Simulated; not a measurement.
# Vibrations at H_i in Na2WO4 (Fd-3m)

Aim: the vibrational modes that H_i brings to Na2WO4 (Fd-3m) at charge +1. Model: a cell of 56 host atoms with 1 H put in, relaxed beforehand.

Method: plane-wave PAW DFT, PBEsol; finite-displacement force constants among the atoms nearest to a defect, the others at rest.

## Step 1: Set-up

The cell holds 57 atoms: 16 Na, 8 W, 32 O and 1 H. Cell: a = 9.109 Å, b = 9.109 Å, c = 9.109 Å, α = 90.0°, β = 90.0°, γ = 90.0°. It derives from Na2WO4 (space group Fd-3m). Nearest the centre at fractional (0.443, 0.443, 0.443): O53 at 0.92 Å, W24 at 1.01 Å, H57 at 1.66 Å, O52 at 2.24 Å, O42 at 2.31 Å, O47 at 2.34 Å, O25 at 3.05 Å, Na9 at 3.08 Å. The cell carries charge +1.

The cell's shortest repeat is 9.1 Å.

## Step 2: Vibrational modes, charge +1

Forces under small displacements give the force constants. A mode that lives on the defect needs only the atoms around it, at up to six displacements each.

The 14 atoms nearest to the defect's light atom are displaced in turn, the others stay at rest.

Contents of phon.qp1.n14/input.yaml:

```yaml
crystal:
  lattice:
    - [9.1091061, 0.0, 0.0]
    - [0.0, 9.1091061, 0.0]
    - [0.0, 0.0, 9.1091061]
  atoms:
    - { symbol: Na, position: [0.11369721887, 0.37335872433, 0.37095686227] }
    - { symbol: Na, position: [0.12638705247, 0.87568773707, 0.87410164635] }
    - { symbol: Na, position: [0.62926953728, 0.37841873966, 0.88234214325] }
    - { symbol: Na, position: [0.63236636025, 0.87702637429, 0.37366028896] }
    - { symbol: Na, position: [0.37510016405, 0.09604021923, 0.34822882137] }
    - { symbol: Na, position: [0.37664849174, 0.63081107105, 0.87938505086] }
    - { symbol: Na, position: [0.87581058788, 0.12732725059, 0.87256980913] }
    - { symbol: Na, position: [0.88021987483, 0.62761483775, 0.37397732125] }
    - { symbol: Na, position: [0.37262709457, 0.3724286159, 0.11949786839] }
    - { symbol: Na, position: [0.37831307644, 0.88327744362, 0.62319359323] }
    - { symbol: Na, position: [0.87921330783, 0.38073679531, 0.62838803976] }
    - { symbol: Na, position: [0.87693942837, 0.87664523538, 0.12295435982] }
    - { symbol: Na, position: [0.12173111539, 0.12599081795, 0.12013795812] }
    - { symbol: Na, position: [0.12378437304, 0.63395052504, 0.62626432816] }
    - { symbol: Na, position: [0.6332228944, 0.1255735797, 0.62197376599] }
    - { symbol: Na, position: [0.62804779254, 0.62825742947, 0.12082909785] }
    - { symbol: W, position: [0.24951947936, 0.25923911384, 0.74653381722] }
    - { symbol: W, position: [0.25348191875, 0.74360235719, 0.25052780887] }
    - { symbol: W, position: [0.74664949681, 0.2512180099, 0.25066743529] }
    - { symbol: W, position: [0.75251195394, 0.75475945286, 0.74925106311] }
    - { symbol: W, position: [0.0046338127, 0.00353335789, 0.49661590199] }
    - { symbol: W, position: [0.00117182148, 0.50197903837, 0.0006539633] }
    - { symbol: W, position: [0.50058875935, 0.00269093287, -0.00694135853] }
    - { symbol: W, position: [0.50680635086, 0.50570643414, 0.50822274727] }
    - { symbol: O, position: [0.36517374199, 0.16531383416, 0.61245240851] }
    - { symbol: O, position: [0.3668863627, 0.62852082752, 0.13916262551] }
    - { symbol: O, position: [0.86063776173, 0.13986315922, 0.13635411792] }
    - { symbol: O, position: [0.86448438127, 0.64141566575, 0.63481628947] }
    - { symbol: O, position: [0.13463175893, 0.37551429724, 0.64063861297] }
    - { symbol: O, position: [0.14292014596, 0.86049931477, 0.13850318915] }
    - { symbol: O, position: [0.63132279142, 0.36548786996, 0.14041952771] }
    - { symbol: O, position: [0.63857758526, 0.86676466937, 0.6349330975] }
    - { symbol: O, position: [0.14263802883, 0.13760070483, 0.85543695289] }
    - { symbol: O, position: [0.14158221508, 0.63036349308, 0.36528098055] }
    - { symbol: O, position: [0.63249551298, 0.137866202, 0.36367285854] }
    - { symbol: O, position: [0.63943959673, 0.64122406865, 0.86233526373] }
    - { symbol: O, position: [0.36360759808, 0.36936296218, 0.86013780327] }
    - { symbol: O, position: [0.36992166924, 0.85222569264, 0.36497794609] }
    - { symbol: O, position: [0.85765373687, 0.36492451003, 0.36556098156] }
    - { symbol: O, position: [0.86625590023, 0.86806749017, 0.86208274101] }
    - { symbol: O, position: [0.38431586614, 0.11617450191, 0.10306367048] }
    - { symbol: O, position: [0.39547603864, 0.62005458639, 0.61742092106] }
    - { symbol: O, position: [0.89226703791, 0.11811534866, 0.6093501889] }
    - { symbol: O, position: [0.88792289568, 0.61466377184, 0.11464039356] }
    - { symbol: O, position: [0.1145861936, 0.38738341615, 0.11290695525] }
    - { symbol: O, position: [0.11925557004, 0.89213738355, 0.61033408293] }
    - { symbol: O, position: [0.62171132695, 0.40149480118, 0.62280000434] }
    - { symbol: O, position: [0.61162818596, 0.89079491203, 0.10975471318] }
    - { symbol: O, position: [0.11848665272, 0.1159326968, 0.38226620605] }
    - { symbol: O, position: [0.11454147851, 0.61532538702, 0.88767170868] }
    - { symbol: O, position: [0.61283842581, 0.11714082121, 0.8798637765] }
    - { symbol: O, position: [0.61204211462, 0.61197474488, 0.38551443267] }
    - { symbol: O, position: [0.38568305073, 0.36537955239, 0.41470037017] }
    - { symbol: O, position: [0.38772558719, 0.8897377855, 0.87925314016] }
    - { symbol: O, position: [0.8882317543, 0.38829797828, 0.88759397533] }
    - { symbol: O, position: [0.89120241353, 0.88898270382, 0.38485262209] }
    - { symbol: H, position: [0.3737016375, 0.28299438033, 0.49563603753] }
  host:
    repeats: [1, 1, 1]
    atoms:
      - { symbol: Na, position: [0.125, 0.375, 0.375] }
      - { symbol: Na, position: [0.125, 0.875, 0.875] }
      # ... 54 more atoms of the perfect host
total_charge: 1
basis:
  ecutwfc: 420
  xc_grid: 2
hamiltonian:
  xc: pbesol
kpoints:
  mp_grid: { grid: [1, 1, 1] }
scf:
  occupations: { method: fermi_dirac, width: 0.01 }
  max_iter: 100
output: {}
checkpoint:
  read: "../qp1.relax_smeared.run"
  write: "../phon.qp1.n14.run"
  compress: false
  write_wavefunctions: false
  write_every: 100000
phonons:
  supercell: [1, 1, 1]
  displaced_sites: [0, 4, 14, 16, 23, 24, 28, 34, 36, 41, 46, 48, 52, 56]
```

Launch:

```
> dft run input.yaml --threads 4 --pin off --max-ram 7536MiB --backend cpu --events-out ev --progress --plain --runs-dir out
```

Numbers of over 12 decimals in the logs are rounded to 6 here.

What it wrote:

```text
[... repeated set-up lines and file paths are left out, and long positions are rounded to six places ...]
Engine: dft, x86_64-unknown-linux-gnu
Pseudopotentials: kind: paw
Pseudopotential: Na, paw, valence charge 9, recommended cutoff 420 eV (normal), Na.paw
Pseudopotential: W, paw, valence charge 14, recommended cutoff 420 eV (normal), W.paw
Pseudopotential: O, paw, valence charge 6, recommended cutoff 420 eV (normal), O.paw
Pseudopotential: H, paw, valence charge 1, recommended cutoff 420 eV (normal), H.paw
Functional definition: PBEsol
  exchange = pbesol_x
  correlation = pbesol_c
Crystal: 57 atoms, lattice volume = 755.835 Å³
Basis set: ecut = 420 eV, 14771 PW (Γ), exchange–correlation on 128×128×128 points (8 copies of the dense FFT grid, shifted against one another)
Bands: 281, of which v1, the nominal top of the filled ones, is band 224 counted from 1 (223 counted from 0)
Symmetry: 1 space group operations
k-points: 1
Non-local potential: Na, projectors of the file, l = 0: 3, l = 1: 2, l = 2: 1
Non-local potential: W, projectors of the file, l = 0: 3, l = 1: 2, l = 2: 2, l = 3: 1
Non-local potential: O, projectors of the file, l = 0: 2, l = 1: 2, l = 2: 1
Non-local potential: H, projectors of the file, l = 0: 2, l = 1: 1
PAW form: soft (Blöchl's): semilocal exchange-correlation on the pseudo side does not see the compensation charge
PAW frozen core: Na, regenerated for the run's functional, and the local potential with it (the file was generated under x = pbe(κ = 0.804, μ = 0.219515), c = pbe(β = 0.066725))
PAW frozen core: W, regenerated for the run's functional, and the local potential with it (the file was generated under x = pbe(κ = 0.804, μ = 0.219515), c = pbe(β = 0.066725))
PAW frozen core: O, regenerated for the run's functional, and the local potential with it (the file was generated under x = pbe(κ = 0.804, μ = 0.219515), c = pbe(β = 0.066725))
PAW one-centre angular grid: Na, 110 points (default); XC on 64 Gauss nodes
PAW one-centre angular grid: W, 590 points (default); XC on 64 Gauss nodes
PAW one-centre angular grid: O, 110 points (default); XC on 64 Gauss nodes
PAW one-centre angular grid: H, 110 points (default); XC on 64 Gauss nodes
Initial density: read from a saved state, or passed on in memory by an earlier SCF of this step, an earlier step, the calling program or the single point that the run made first
Stability of the state it starts from, as read at its close in the unpolarized treatment: not read negative (Ritz values of 1 − χ₀K, real part plus size of imaginary part, from 1.1 to 1.7, by its mixing steps under no symmetry)
Initial wavefunctions: those read from a saved state, or passed on in memory by an earlier step or the calling program
Functional: x = pbesol(κ = 0.804, μ = 0.123457), c = pbesol(β = 0.046)
iter 1 solved again at ethr=1.74e-11 eV; its pass at ethr=3.10e-3 eV (dr2=7.81e-8 eV) is discarded
SCF iter   1: F=—  HF=-123675.304503 eV  |F-HF|=—  |Δ(HF+E_count)|=         —  Δρ=3.41e-6  dr2=7.87e-8  ethr=1.74e-11  ⟨swp⟩=1.0  Hψ=766  notcnv=0
preconditioner: auto → Resta (q_TF=auto, 2.501 Å⁻¹)  ε∞=3.4  [insulator: Δε(μ)=4.234 eV  Ē_g=16.356 eV  σ=0.010 eV  W_gap=1.00  n_scr=202 (ndim 8)  ℏωp=25.3 eV  f_vac=0.051  D(μ)=0.00/eV (n_scr^D=0)  ε∞_Penn≈3.4]
SCF iter   2: F=—  HF=-123675.304503 eV  |F-HF|=—  |Δ(HF+E_count)|=   4.45e-9  Δρ=1.71e-6  dr2=2.56e-8  ethr=1.74e-11  ⟨swp⟩=2.0  Hψ=409  notcnv=0
SCF iter   3: F=—  HF=-123675.304503 eV  |F-HF|=—  |Δ(HF+E_count)|=   3.99e-9  Δρ=1.05e-6  dr2=1.05e-8  ethr=5.71e-12  ⟨swp⟩=2.0  Hψ=377  notcnv=0
SCF iter   4: F=—  HF=-123675.304503 eV  |F-HF|=—  |Δ(HF+E_count)|=   2.62e-9  Δρ=4.01e-7  dr2=1.23e-9  ethr=2.34e-12  ⟨swp⟩=2.0  Hψ=457  notcnv=0
SCF iter   5: F=—  HF=-123675.304503 eV  |F-HF|=—  |Δ(HF+E_count)|=  5.82e-11  Δρ=1.57e-7  dr2=1.60e-10  ethr=1.00e-12  ⟨swp⟩=2.0  Hψ=378  notcnv=0
[...]
SCF 9 converged in 13 iterations: F = -123675.304454 eV  dr2 = 1.40e-12
[...]
SCF 10 converged in 10 iterations: F = -123675.304452 eV  dr2 = 1.85e-12
[...]
SCF 11 converged in 13 iterations: F = -123675.304453 eV  dr2 = 1.21e-12
[...]
SCF 12 converged in 10 iterations: F = -123675.304452 eV  dr2 = 2.28e-12
[...]
SCF 13 converged in 13 iterations: F = -123675.304452 eV  dr2 = 8.07e-13
[...]
SCF 14 converged in 10 iterations: F = -123675.304446 eV  dr2 = 3.04e-12
[...]
SCF 81 converged in 13 iterations: F = -123675.304494 eV  dr2 = 2.28e-12
[...]
SCF 82 converged in 11 iterations: F = -123675.304493 eV  dr2 = 2.55e-12
[...]
SCF 83 converged in 13 iterations: F = -123675.304495 eV  dr2 = 1.92e-12
[...]
SCF 84 converged in 11 iterations: F = -123675.304492 eV  dr2 = 2.25e-12
[...]
SCF 85 converged in 13 iterations: F = -123675.304491 eV  dr2 = 1.92e-12
SCF converged after 6 iterations
Free energy (F): -123675.304503 eV
Harris-Foulkes:  -123675.304503 eV  (|F-HF|=7.28e-11)
Internal energy: -123675.304503 eV  (E = F + TS)
E sigma→0 (E₀):  -123675.304503 eV
Fermi energy:    6.581366 eV
--- Per-component energies (eV) ---
  E_band       = -5806.338749
  E_kinetic    = 11098.904849
  E_local      = -40192.054503  (includes V_loc(G=0)·N_el)
  E_nonlocal   = 3421.102520
  E_hartree    = 14153.733715
  E_xc         = -5051.819435
  E_vxc        = -5671.687296  (∫ρ·V_xc dr)
  E_paw        = -76411.023401  (= ΣΔE_a)
  E_vpaw       = -2770.149621  (= ΣTr[D̂ρ^β])
  E_aug_tail   = 0.077692  (compensation charges beyond the density's cutoff)
  E_ewald      = -30698.004590
  E_core_change = 3.778651  (= ΣΔE_core)
  E_smearing   = -0.000000  (= −TS)
  E_closure    = -0.000000  (closes the sum)
  E_deformation_potential = 14.278557  (in the stress; not in F)
  Σ components = -123675.304503   (vs F -123675.304503, Δ=0.00e0)
--- Forces (eV/Å), atoms counted from 1 ---
  atom   1  Na     0.00077742     0.00010033     0.00041662
  atom   2  Na    -0.00024798    -0.00085075     0.00019583
  [... 6 atoms left out ...]
  atom   9  Na     0.00056579    -0.00007958     0.00015531
  [... 14 atoms left out ...]
  atom  24  W     -0.00270028    -0.00459810    -0.00069225
  atom  25  O      0.00294819    -0.00016190    -0.00634138
  [... 8 atoms left out ...]
  atom  34  O     -0.00014342    -0.00024517    -0.00026744
  [... 7 atoms left out ...]
  atom  42  O     -0.00274263     0.00149648     0.00148629
  [... 4 atoms left out ...]
  atom  47  O      0.00025699     0.00028909     0.00078633
  [... 4 atoms left out ...]
  atom  52  O      0.00245315     0.00168273    -0.00272589
  atom  53  O      0.00244624     0.00126605     0.00421556
  [... 3 atoms left out ...]
  atom  57  H      0.00382590    -0.00052824    -0.00015648
  max |Σ_I F_I| component: 1.76e-4 eV/Å
--- Band table (eV) ---
  k-point 0: bands = ["-69.1520", "-68.6623", "-68.3901", "-68.3664", [... 273 left out ...] "14.4342", "14.4991", "14.5145", "14.5352"]
--- Phonons: 84 displaced members + reference (amplitude 0.0025 Å, Σ member SCF iterations 995) ---
  symmetry images taken by strict's conditions (phonons.symmetry_images: auto; settled by no image being taken that strict refuses)
  force constants formed among 14 of 57 sites (Na 0, Na 4, Na 14, W 16, W 23, O 24, O 28, O 34, O 36, O 41, O 46, O 48, O 52, H 56); the other 43 at rest. The modes move the named sites alone.
  the frequencies, the zero-point energy and the sums are of the block with the acoustic sum rule laid on its rows. Row sums over every site: 3.7e-3 eV/Å² at the most
  transpose residual: 1.0e-4 eV/Å²
  largest component of a force at the reference: 6.3e-3 eV/Å on a named site, 2.7e-3 eV/Å on a site at rest
  frequencies among the named sites at Γ of the cell (cm⁻¹): 87.03 88.12 91.64 95.15 159.33 171.28 176.67 180.55 183.67 190.69 199.76 202.12 207.85 211.84 227.61 232.93 234.09 241.80 249.15 258.96 271.52 277.36 288.69 296.83 300.13 307.17 317.95 330.93 347.53 [...]
  unstable modes among the named sites: 0
  frequencies as built, with no sum rule (cm⁻¹): 87.03 88.13 91.64 95.15 159.33 171.29 176.61 180.55 183.65 190.70 199.76 202.13 207.86 211.84 227.59 232.93 234.08 241.80 249.16 258.96 271.52 277.37 288.69 296.84 300.13 307.17 317.95 330.93 347.54 350.80 [...]
  zero-point energy: 1.133998 eV/cell   skipped modes (ω ≤ 0): 0
  not written: the harmonic force-constant file, the file of eigenvectors (these modes' are written with the force constants), the density of states and the dispersion, which are of every site
```

Elapsed: 5.1 min, on 4 threads of Intel Xeon Platinum 8488C (Sapphire Rapids), shared host; peak memory 1.1 GiB; 18 min of CPU time.

The column dr2 measures how far the density is from self-consistency, as an energy; F and HF (Harris–Foulkes) agree once it is small.

Frequencies (cm⁻¹): 87, 88, 92, 95, 159, 171, 177, 181, 184, 191, 200, 202, 208, 212, 228, 233, 234, 242, 249, 259, 272, 277, 289, 297, 300, 307, 318, 331, 348, 351, 378, 691, 750, 810, 811, 848, 877, 903, 925, 974, 1314, 2230.

The highest modes, neighbours within 0.3 cm⁻¹ together, with the atoms that hold the largest share of the mass-weighted motion:

```tsv
mode (cm⁻¹)	modes	mostly on	share
2230	1	H57	0.92
1314	1	H57	0.97
974	1	H57	0.88
925	1	2 O atoms	0.92
903	1	3 O atoms	0.95
877	1	2 O atoms	0.88
848	1	2 O atoms	0.87
811	1	O35	0.94
810	1	O49	0.95
750	1	O25	0.70
691	1	O53	0.80
378	1	6 O atoms	0.70
```

Displacements in the mode at 2230 cm⁻¹, the longest set to 1:

```tsv
atom	x	y	z
H57	0.18	0.75	-0.64
O53	0.00	-0.05	0.05
```

The same force constants with one atom's mass changed (harmonic; one of equivalent atoms and modes; a selection: the three modes with most weight on each atom were tried, and rows pass where the shift fits the atom's share). 0.113 u is the muon, whose zero-point motion makes the harmonic value poor.

```tsv
atom	mass (u)	new mass (u)	mode (cm⁻¹)	with the new mass (cm⁻¹)	old over new
H57	1.008	0.113	2230	6411	0.348
H57	1.008	0.113	1314	3869	0.340
H57	1.008	2.014	2230	1642	1.358
H57	1.008	2.014	1314	951	1.383
H57	1.008	3.016	2230	1395	1.598
H57	1.008	3.016	1314	794	1.656
O25	15.999	17.999	750	721	1.041
O53	15.999	17.999	691	659	1.049
O25	15.999	17.999	351	344	1.019
O25	15.999	17.999	331	326	1.017
O53	15.999	17.999	307	303	1.014
```

## Step 3: Fewer atoms displaced

How many atoms must move for the mode to settle, and what does each cost?

The input phon.qp1.n1/input.yaml has the atoms of phon.qp1.n14/input.yaml; these sections differ:

```yaml
checkpoint:
  read: "../qp1.relax_smeared.run"
  write: "../phon.qp1.n1.run"
  compress: false
  write_wavefunctions: false
  write_every: 100000
phonons:
  supercell: [1, 1, 1]
  displaced_sites: [56]
```

What it wrote:

```text
[...]
Crystal: 57 atoms, lattice volume = 755.835 Å³
Basis set: ecut = 420 eV, 14771 PW (Γ), exchange–correlation on 128×128×128 points (8 copies of the dense FFT grid, shifted against one another)
Bands: 281, of which v1, the nominal top of the filled ones, is band 224 counted from 1 (223 counted from 0)
[... 1 set-up line as in the run before ...]
k-points: 1
[...]
--- Band table (eV) ---
[...]
force constants formed among 1 of 57 sites (H 56); the other 56 at rest. The modes move the named sites alone.
[...]
transpose residual: 6.7e-5 eV/Å²
[...]
frequencies among the named sites at Γ of the cell (cm⁻¹): 939.05 1295.69 2140.26
  unstable modes among the named sites: 0
  frequencies as built, with no sum rule (cm⁻¹): 939.05 1295.69 2140.26
  zero-point energy: 0.271216 eV/cell   skipped modes (ω ≤ 0): 0
[...]
[key lines of the parts left out:]
SCF converged after 6 iterations
Free energy (F): -123675.304503 eV
Fermi energy:    6.581366 eV
```

Elapsed: 24 s, on 4 threads; peak memory 1.1 GiB; 87 s of CPU time.

The three highest modes against the number of displaced atoms:

```tsv
atoms	modes (cm⁻¹)	time
1	2140, 1296, 939	24 s
2	2222, 1310, 956	50 s
4	2227, 1313, 970	88 s
8	2229, 1314, 972	2.9 min
14	2230, 1314, 974	5.1 min
```

## Step 4: What came out

```json
{
  "atoms displaced": "14",
  "highest modes": "2230, 1314, 974, 925 cm⁻¹",
  "highest mode lies on": "H57, share 0.92"
}
```

What this shows: The highest mode among the displaced atoms lies at 2230 cm⁻¹, with a share of 0.92 on H57. More than 3 % above the host's highest zone-centre mode (925 cm⁻¹, from a linear-response run of the host's unit cell, which may be at another functional or a lower cutoff, so it is good to some per cent) lie 2230 cm⁻¹ (H57), 1314 cm⁻¹ (H57), 974 cm⁻¹ (H57). A mode above the host's spectrum can't spread into the crystal, and holding atoms can only lower the highest mode, so that one is local unless the host has higher modes off the zone centre. In the relaxed cell the nearest neighbours of H57 are O53 at 1.06 Å, O25 at 1.51 Å and Na5 at 2.17 Å. Deuterium moves the 2230 cm⁻¹ mode to 1642 cm⁻¹, a ratio of 1.358 against √2 = 1.414 for a hydrogen on a fixed wall. These values are harmonic: anharmonicity lowers a free stretch of hydrogen by some per cent, and for hydrogen in a short hydrogen bond or a bridge it is much larger. The highest mode is within 1 % of its last value from 2 atoms on, at 50 s against 5.1 min. Limits: harmonic modes at zero temperature, the far atoms held, one cell of 57 atoms sampled at the zone centre, and PBEsol's own bond lengths, which move frequencies by a few per cent.

[Logs are printed without paths, hosts, clocks, repeated set-up lines and the standing remarks that a program may print on its own settings, such as how far it seeks lower states.]

[Hosts, paths, dates, database ids (printed as entryN), source tags and the programs' standing remarks are cut or masked in the printed files.]

[For some hosts the program warned that the k-mesh of the response run may be too coarse for force constants and the static dielectric constant; such warnings are not shown here.]
